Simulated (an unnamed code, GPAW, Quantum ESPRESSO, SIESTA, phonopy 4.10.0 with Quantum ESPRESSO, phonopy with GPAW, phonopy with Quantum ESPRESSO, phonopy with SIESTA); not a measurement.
# MgS: heat capacity C_V against temperature, fitted and tested on a withheld row

System: MgS, 1 Mg and 1 S in the cell, space group F-43m. Cell as run: a = 3.957, b = 3.957, c = 3.957 Å, angles 60.0, 60.0, 60.0°, 2 atoms.

Method: DFT LDA, scalar-relativistic, plane waves, PseudoDojo norm-conserving pseudopotentials (phonopy 4.10.0 with Quantum ESPRESSO 7.5). Settings shared by all rows: X LDA, P PseudoDojo norm-conserving, cutoff 76 Ry, smearing width 0.002 Ry, 3×3×3 k-mesh, own relaxed cell on, 2×2×2 supercell, displacement 0.02 Å, n displaced cells 2. These are harmonic frequencies at zero temperature: anharmonic shifts and linewidths and thermal expansion are left out. The q mesh stands for a supercell only 7.9 Å across, so branches between the solved wavevectors are rough. The structure comes from a database and need not be the phase that is stable at ambient conditions.

Harmonic thermodynamic functions per atom, summed by phonopy over a mesh off the zone centre; melting is ignored.

Results; the value marked ? is withheld:

```csv
temperature (K),heat capacity C_V (J/mol-atom/K)
0,0.00
50,4.43
100,10.71
200,18.83
300,21.84
400,23.11
500,23.74
600,?
700,24.32
800,24.46
900,24.56
1000,24.63
```

Choose a law, fit it, and give the withheld heat capacity C_V (temperature = 600 K).

**Law.** At high temperature the harmonic heat capacity approaches 3R as C_V = 3R (1 − Θ²/20T² + b/T⁴), a parabola in 1/T², with Θ the second-moment Debye temperature. Only rows above 0.85 × 3R are used. In symbols, C_V = c0 + c1 w + c2 w², w = 10⁴/T², with heat capacity C_V in J/mol-atom/K.

**Fit.** Least squares on 7 rows gives c0 = 24.9389, c1 = -31.0583 and c2 = 28.5173.

```csv
temperature (K),w,computed,fit,computed − fit
300,0.11111,21.84,21.840,0.000
400,0.0625,23.11,23.109,0.001
500,0.04,23.74,23.742,-0.002
700,0.020408,24.32,24.317,0.003
800,0.015625,24.46,24.461,-0.001
900,0.012346,24.56,24.560,0.000
1000,0.01,24.63,24.631,-0.001
```

The intercept, 24.94, stands against 3R = 24.94 J/(mol K). From the linear term, Θ = √(−20 × 10⁴ c1 / c0) = 499 K.

**Prediction.** At temperature = 600 K, w = 0.027778, so the law predicts 24.098 J/mol-atom/K. The computed value is 24.10 J/mol-atom/K, within one unit of its last digit of the prediction. The row lies between fitted rows, so this is an interpolation. The miss is of the size of the rounding of the printed values.

The run (Quantum ESPRESSO, forces on displaced supercells, LDA, MgS, 2 atoms in the unit cell, k-mesh 3×3×3, supercell 2×2×2) took 3.5 min on 4 threads of Intel Xeon 6975P-C (Granite Rapids), shared host.

[Host names and launcher messages were left out of these logs when they were recorded.]

[Logs are printed without paths, hosts, clocks, repeated set-up lines and the standing remarks that a program may print on its own settings, such as how far it seeks lower states.]

[Hosts, paths, dates, database ids (printed as entryN), source tags and the programs' standing remarks are cut or masked in the printed files.]
